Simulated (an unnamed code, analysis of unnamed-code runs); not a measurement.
# Mg_In under the (001) surface of InS: energy against depth

Question: does neutral Mg_In prefer the (001) surface of InS or the inside, and by how much? The same defect is put at one site in each of several layers from the top towards the middle of one slab. Model: a cell of 48 host atoms with 1 In taken out and 1 Mg put in.

Main program and level: unnamed code; plane-wave PAW DFT, PBEsol; a slab with vacuum, neutral defects.

### 1. Set-up

The cell holds 48 atoms: 23 In, 24 S and 1 Mg. Its edges and angles: a = 11.865 Å, b = 9.414 Å, c = 21.000 Å, α = 90.0°, β = 90.0°, γ = 90.0°. It derives from InS (space group Pnnm), repeated 3×2×1. Vacuum lies along c. Nearest the centre at fractional (0.671, 0.587, 0.708): Mg27 at 0.00 Å, S23 at 2.67 Å, S29 at 2.94 Å, S45 at 2.97 Å, S21 at 4.22 Å, In19 at 4.28 Å, In43 at 4.39 Å, S37 at 4.40 Å.

As a file:

```xyz
48
Lattice="11.8648 0.0000 0.0000 0.0000 9.4139 0.0000 0.0000 0.0000 21.0000" Properties=species:S:1:pos:R:3
In    1.8532    2.7953   11.7986
In    1.8632    1.9536    8.9939
In    3.9044    0.2254   14.1166
In    3.9552    4.7435    6.8937
S     1.8975    1.8299   14.3671
S     1.9520    3.1326    6.5423
S     3.7517    4.3898   12.4650
S     3.8528    0.4341    8.6151
In    2.0466    7.9189   11.6334
In    2.0697    6.3794    9.3247
In    3.4423    4.1261   15.1120
In    4.4486    8.8106    6.2808
S     2.0818    7.7392   14.2343
S     2.3736    6.9332    6.8663
S     4.0367    9.5083   11.6591
S     3.9735    4.6573    9.3664
In    5.7682    2.9433   11.9221
In    5.8156    1.9421    9.1789
In    7.7027    0.3115   14.0655
In    7.8793    4.5039    6.9048
S     5.7932    1.9377   14.4086
S     5.8618    2.9168    6.6332
S     7.8404    4.3166   12.4942
S     7.6996    0.3446    8.5488
In    5.9911    7.8553   11.6485
In    6.0048    6.2131    9.3993
Mg    7.9671    5.5277   14.8742
In    7.4526   10.0263    5.8968
S     6.1174    7.7278   14.2344
S     6.0462    6.4208    6.8149
S     8.0158    9.3943   11.6358
S     7.9864    4.6095    9.3735
In    9.7643    2.7167   11.9316
In    9.7291    1.7713    9.1289
In   11.8625   -0.0063   14.1060
In   11.6618    4.3709    6.8880
S     9.8362    1.5695   14.4151
S     9.7409    2.7512    6.6108
S    11.7205    4.2680   12.3367
S    11.7849    0.3647    8.5085
In   10.0051    7.7707   11.6395
In    9.9619    6.2460    9.3219
In   12.3413    5.3069   14.6588
In   11.8627    8.5976    6.1166
S    10.2976    7.2012   14.0922
S    10.0353    6.3519    6.7225
S    11.8972    9.5082   11.6351
S    11.9890    4.7082    9.3037
```

The cell's shortest repeat is 9.4 Å.

### 2. The clean slab

The slab is cut stoichiometric, symmetric and without a dipole, at the in-plane lattice of the database's bulk structure, and all its atoms relax. Miller indices refer to pymatgen's conventional standard cell, whose axes can be ordered otherwise than in the space-group symbol.

File slab/input.yaml:

```yaml
crystal:
  lattice:
    - [3.954932, 0.0, 0.0]
    - [0.0, 4.706971, 0.0]
    - [0.0, 0.0, 21.0]
  atoms:
    - { symbol: In, position: [0.5, 0.6257491, 0.5605307] }
    - { symbol: In, position: [0.5, 0.3742509, 0.4394693] }
    - { symbol: In, position: [1.0, 0.1257491, 0.6930681] }
    - { symbol: In, position: [1.0, 0.8742509, 0.3069319] }
    - { symbol: S, position: [0.5, 0.4612906, 0.674994] }
    - { symbol: S, position: [0.5, 0.5387094, 0.325006] }
    - { symbol: S, position: [1.0, 0.9612906, 0.5786048] }
    - { symbol: S, position: [1.0, 0.0387094, 0.4213952] }
basis:
  ecutwfc: 420
  xc_grid: 2
hamiltonian:
  xc: pbesol
kpoints:
  mp_grid: { grid: [3, 2, 1] }
scf:
  occupations: { method: fermi_dirac, width: 0.01 }
  max_iter: 80
relax:
  f_tol: 0.01
  max_steps: 100
  random_displacement: { amplitude: 0.03, seed: 2432 }
output:
  forces: true
  eigenvalues: true
```

Launch:

```
$ dft run input.yaml --threads 4 --pin off --max-ram 18841MiB --backend cpu --events-out ev --progress --plain --runs-dir out
```

Numbers of over 12 decimals in the logs are rounded to 6 here.

The program printed:

```text
[... repeated set-up lines and file paths are left out, and long positions are rounded to six places ...]
The last accepted step is kept in <dir> (removed where the run ends without a failure and the disk answers)
Engine: dft, aarch64-unknown-linux-gnu
Pseudopotentials: kind: paw
Pseudopotential: In, paw, valence charge 13, recommended cutoff 420 eV (normal), In.paw
Pseudopotential: S, paw, valence charge 6, recommended cutoff 420 eV (normal), S.paw
Functional definition: PBEsol
  exchange = pbesol_x
  correlation = pbesol_c
Crystal: 8 atoms, lattice volume = 390.931 Å³
Basis set: ecut = 420 eV, 7665 PW (Γ), exchange–correlation on 54×64×288 points (8 copies of the dense FFT grid, shifted against one another)
Bands: 46, of which v1, the nominal top of the filled ones, is band 38 counted from 1 (37 counted from 0)
Symmetry: 1 space group operations
k-points: 4 of 6 (time reversal used)
Non-local potential: In, projectors of the file, l = 0: 2, l = 1: 2, l = 2: 2, l = 3: 2
Non-local potential: S, projectors of the file, l = 0: 2, l = 1: 2, l = 2: 2
PAW form: soft (Blöchl's): semilocal exchange-correlation on the pseudo side does not see the compensation charge
PAW frozen core: In, regenerated for the run's functional, and the local potential with it (the file was generated under x = pbe(κ = 0.804, μ = 0.219515), c = pbe(β = 0.066725))
PAW frozen core: S, regenerated for the run's functional, and the local potential with it (the file was generated under x = pbe(κ = 0.804, μ = 0.219515), c = pbe(β = 0.066725))
PAW one-centre angular grid: In, 590 points (default); XC on 64 Gauss nodes
PAW one-centre angular grid: S, 110 points (default); XC on 64 Gauss nodes
Initial density: superposition of atomic densities (neutral atoms: chi_scale 0, normalization atom), corrected by the library's trained network
Initial wavefunctions: pseudopotential atomic-orbital guess
Functional: x = pbesol(κ = 0.804, μ = 0.123457), c = pbesol(β = 0.046)
SCF iter   1: F=—  HF=-25643.272557 eV  |F-HF|=—  |Δ(HF+E_count)|=         —  Δρ=4.73e-3  dr2=2.85e-1  ethr=1.77e-3  ⟨swp⟩=7.5  Hψ=759  notcnv=0
preconditioner: auto → LDOS  [insulator: Δε(μ)=0.064 eV  Ē_g=12.894 eV  σ=0.010 eV  W_gap=0.92  n_scr=56 (ndim 8)  ℏωp=16.4 eV  f_vac=0.450  D(μ)=5.36/eV (n_scr^D=20)  ε∞_Penn≈2.6  β→1.0]
SCF iter   2: F=—  HF=-25643.245245 eV  |F-HF|=—  |Δ(HF+E_count)|=   2.73e-2  Δρ=3.92e-3  dr2=1.48e-1  ethr=3.75e-4  ⟨swp⟩=3.2  Hψ=415  notcnv=0  defer=8
SCF iter   3: F=—  HF=-25643.208511 eV  |F-HF|=—  |Δ(HF+E_count)|=   3.67e-2  Δρ=9.38e-4  dr2=1.35e-2  ethr=1.95e-4  ⟨swp⟩=3.5  Hψ=373  notcnv=0  defer=8
SCF iter   4: F=—  HF=-25643.206475 eV  |F-HF|=—  |Δ(HF+E_count)|=   2.04e-3  Δρ=2.92e-4  dr2=1.59e-3  ethr=1.78e-5  ⟨swp⟩=3.0  Hψ=400  notcnv=0  defer=8
[...]
relax step   1: F+E_penalty+E_count = -25643.20633196 eV  Δ(F+E_penalty+E_count) = +0.000e0 eV  max|allowed force component| = 7.989e-1 eV/Å  Δτ_max = 0.0000 Å  (8 SCF iters, dr2 threshold 2.50e-6 eV, accepted)
[...]
relax step   2: F+E_penalty+E_count = -25643.54535568 eV  Δ(F+E_penalty+E_count) = -3.390e-1 eV  max|allowed force component| = 2.845e-1 eV/Å  Δτ_max = 0.1946 Å  (7 SCF iters, dr2 threshold 3.99e-5 eV, accepted)
[...]
relax step   5: F+E_penalty+E_count = -25643.61882879 eV  Δ(F+E_penalty+E_count) = -1.909e-3 eV  max|allowed force component| = 2.766e-2 eV/Å  Δτ_max = 0.0176 Å  (7 SCF iters, dr2 threshold 8.15e-7 eV, accepted)
[...]
relax step   7: F+E_penalty+E_count = -25643.61915622 eV  Δ(F+E_penalty+E_count) = -2.855e-5 eV  max|allowed force component| = 1.060e-3 eV/Å  Δτ_max = 0.0019 Å  (5 SCF iters, accepted)
SCF converged after 5 iterations
Free energy (F): -25643.619156 eV
Harris-Foulkes:  -25643.619156 eV  (|F-HF|=2.43e-8)
Internal energy: -25643.619156 eV  (E = F + TS)
E sigma→0 (E₀):  -25643.619156 eV
Entropy (-TS):   -0.000000 eV (-0.000 meV/atom)
Fermi energy:    1.650434 eV
--- Per-component energies (eV) ---
  E_band       = -653.148128
  E_kinetic    = 1389.766403
  E_local      = -32393.940907  (includes V_loc(G=0)·N_el)
  E_nonlocal   = 1589.739708
  E_hartree    = 15365.636787
  E_xc         = -1234.383042
  E_vxc        = -743.296287  (∫ρ·V_xc dr)
  E_paw        = -18670.252277  (= ΣΔE_a)
  E_vpaw       = -1226.705367  (= ΣTr[D̂ρ^β])
  E_aug_tail   = 0.000107  (compensation charges beyond the density's cutoff)
  E_ewald      = 8308.622658
  E_core_change = 1.191407  (= ΣΔE_core)
  E_smearing   = -0.000000  (= −TS)
  E_closure    = 0.000000  (closes the sum)
  Σ components = -25643.619156   (vs F -25643.619156, Δ=0.00e0)
--- Forces (eV/Å), atoms counted from 1 ---
  atom   1  In     0.00020009     0.00008641    -0.00059003
  atom   2  In     0.00015578    -0.00016093    -0.00094607
  atom   3  In    -0.00018953     0.00034035    -0.00091607
  atom   4  In     0.00015813     0.00106031    -0.00004618
  atom   5  S     -0.00005483    -0.00052336     0.00060299
  atom   6  S     -0.00006418    -0.00060244     0.00035657
  atom   7  S     -0.00015941    -0.00012420     0.00105516
  atom   8  S     -0.00004584    -0.00007380     0.00047863
  max |Σ_I F_I| component: 5.00e-6 eV/Å
--- Band table (eV) ---
  k-point 0: bands = ["-13.4440", "-13.3484", "-13.1220", "-13.0970", [... 38 left out ...] "4.9206", "5.1443", "5.6752", "6.0179"]
  k-point 1: bands = ["-13.3676", "-13.2933", "-13.1038", "-13.1033", [... 38 left out ...] "4.2257", "4.6224", "5.2130", "5.5129"]
  [... further k-points left out ...]
--- Relaxed structure (7 steps of the walk, 7 accepted, 0 SCFs on fresh bases) ---
  F+E_penalty+E_count = -25643.61915622 eV   max|allowed force component| = 1.060e-3 eV/Å
  atoms:
    - { symbol: In, position: [0.498556, 0.627813, 0.561157] }
    - { symbol: In, position: [0.498472, 0.373456, 0.438318] }
    - { symbol: In, position: [0.998639, 0.129738, 0.682040] }
    - { symbol: In, position: [0.998444, 0.871183, 0.317411] }
    - { symbol: S, position: [0.498623, 0.505749, 0.679493] }
    - { symbol: S, position: [0.498459, 0.495422, 0.319945] }
    - { symbol: S, position: [0.998569, 0.984912, 0.565566] }
    - { symbol: S, position: [0.998482, 0.016354, 0.433838] }
```

The job ended after 16 s (4 threads of Arm Neoverse V1, shared host; peak memory 0.62 GiB; 48 s of CPU time).

The steps of the relaxation:

| step | energy less that of the first step (eV) | largest force component (eV/Å) |
| --- | --- | --- |
| 1 | 0.0000 | 0.7989 |
| 2 | -0.3390 | 0.2845 |
| 3 | -0.3874 | 0.2174 |
| 4 | -0.4106 | 0.0788 |
| 5 | -0.4125 | 0.0277 |
| 6 | -0.4128 | 0.0154 |
| 7 | -0.4128 | 0.0011 |

The atoms that moved most (Å, from the sites as typed, ahead of the random displacement, the mean shift of all atoms taken out):

| atom | dx | dy | dz | length |
| --- | --- | --- | --- | --- |
| S7 | 0.000 | 0.108 | -0.268 | 0.289 |
| S8 | 0.000 | -0.108 | 0.267 | 0.288 |
| S5 | 0.000 | 0.207 | 0.100 | 0.230 |
| S6 | 0.000 | -0.206 | -0.100 | 0.230 |
| In4 | 0.000 | -0.017 | 0.226 | 0.227 |
| In3 | 0.000 | 0.016 | -0.226 | 0.226 |
| In1 | 0.000 | 0.007 | 0.019 | 0.020 |
| In2 | 0.000 | -0.006 | -0.018 | 0.019 |

With the common shift taken out, atoms move by up to 0.29 Å from the bulk-cut sites, and by up to 0.27 Å along the normal.

On a dense mesh the slab's energy differs by 14 meV an atom, so the sampling is kept; the layers are compared at one sampling, where most of this error should cancel, which was not tested.

### 3. Does the supercell reconstruct?

The clean supercell is relaxed from displaced atoms, since a reconstruction that only the larger cell allows would otherwise be counted to the defect.

File pristine.relax/input.yaml:

```yaml
crystal:
  lattice:
    - [11.864796, 0.0, 0.0]
    - [0.0, 9.413942, 0.0]
    - [0.0, 0.0, 21.0]
  atoms:
    - { symbol: In, position: [0.16618535, 0.3139067, 0.56115729] }
    - { symbol: In, position: [0.16615736, 0.18672796, 0.43831786] }
    - { symbol: In, position: [0.33287981, 0.06486918, 0.68204014] }
    - { symbol: In, position: [0.33281462, 0.43559131, 0.31741053] }
[... 38 atom lines left out ...]
    - { symbol: In, position: [0.99954648, 0.56486918, 0.68204014] }
    - { symbol: In, position: [0.99948129, 0.93559131, 0.31741053] }
    - { symbol: S, position: [0.83287428, 0.75287444, 0.67949348] }
    - { symbol: S, position: [0.83281979, 0.74771109, 0.31994494] }
    - { symbol: S, position: [0.99952311, 0.99245594, 0.56556553] }
    - { symbol: S, position: [0.99949397, 0.50817695, 0.43383833] }
basis:
  ecutwfc: 420
  xc_grid: 2
hamiltonian:
  xc: pbesol
kpoints:
  mp_grid: { grid: [1, 1, 1] }
scf:
  occupations: { method: fermi_dirac, width: 0.01 }
  max_iter: 100
output:
  forces: true
relax:
  f_tol: 0.015
  max_steps: 80
  random_displacement: { amplitude: 0.05, seed: 2441 }
```

The program printed:

```text
[...]
Crystal: 48 atoms, lattice volume = 2345.585 Å³
Basis set: ecut = 420 eV, 45839 PW (Γ), exchange–correlation on 160×128×288 points (8 copies of the dense FFT grid, shifted against one another)
Bands: 276, of which v1, the nominal top of the filled ones, is band 228 counted from 1 (227 counted from 0)
Symmetry: 1 space group operations
k-points: 1
[...]
SCF iter   1: F=—  HF=-153861.753030 eV  |F-HF|=—  |Δ(HF+E_count)|=         —  Δρ=5.30e-3  dr2=1.33e0  ethr=1.77e-3  ⟨swp⟩=6.0  Hψ=1036  notcnv=0  defer=24
[...]
SCF iter  11: F=-153861.379949 eV  HF=-153861.379953 eV  |F-HF|=3.87e-6  |Δ(HF+E_count)|=   4.76e-6  Δρ=6.20e-6  dr2=4.98e-6  ethr=1.23e-9  ⟨swp⟩=4.0  Hψ=776  notcnv=0
SCF 1 converged in 11 iterations: F = -153861.379949 eV  dr2 = 4.98e-6
[...]
- { symbol: S, position: [0.165019, 0.332595, 0.311728] }
    - { symbol: S, position: [0.316699, 0.466141, 0.593761] }
    - { symbol: S, position: [0.325217, 0.045937, 0.410431] }
    - { symbol: In, position: [0.172991, 0.841015, 0.554160] }
    - { symbol: In, position: [0.174939, 0.677487, 0.444223] }
    - { symbol: In, position: [0.290622, 0.438128, 0.719809] }
    - { symbol: In, position: [0.375440, 0.935740, 0.299273] }
    - { symbol: S, position: [0.175953, 0.821928, 0.678012] }
    - { symbol: S, position: [0.200550, 0.736316, 0.327156] }
    - { symbol: S, position: [0.340720, 1.009855, 0.555384] }
    - { symbol: S, position: [0.335396, 0.494556, 0.446207] }
[...]
- { symbol: In, position: [0.843754, 0.825275, 0.554453] }
    - { symbol: In, position: [0.840114, 0.663317, 0.444088] }
    - { symbol: In, position: [1.040656, 0.563562, 0.698228] }
    - { symbol: In, position: [1.000319, 0.913112, 0.291457] }
    - { symbol: S, position: [0.868409, 0.764776, 0.671249] }
    - { symbol: S, position: [0.846297, 0.674559, 0.320307] }
    - { symbol: S, position: [1.003222, 1.009838, 0.554241] }
    - { symbol: S, position: [1.010960, 0.499958, 0.443225] }
[key lines of the parts left out:]
SCF converged after 7 iterations
Free energy (F): -153864.357434 eV
Fermi energy:    1.567500 eV
```

Elapsed: 7.5 min, on 4 threads; peak memory 2.1 GiB.

Atoms end at most 1.52 Å from the small cell's positions: the larger cell lets the slab distort, and the defects are built on the new structure.

(Continued in part 2 of 3.)

[Logs are printed without paths, hosts, clocks, repeated set-up lines and the standing remarks that a program may print on its own settings, such as how far it seeks lower states.]

[Hosts, paths, dates, database ids (printed as entryN), source tags and the programs' standing remarks are cut or masked in the printed files.]

[Maps of the electrostatic potential energy from the unnamed code leave out the sawtooth potential of an applied field or a dipole correction, so their vacuum need not be flat.]
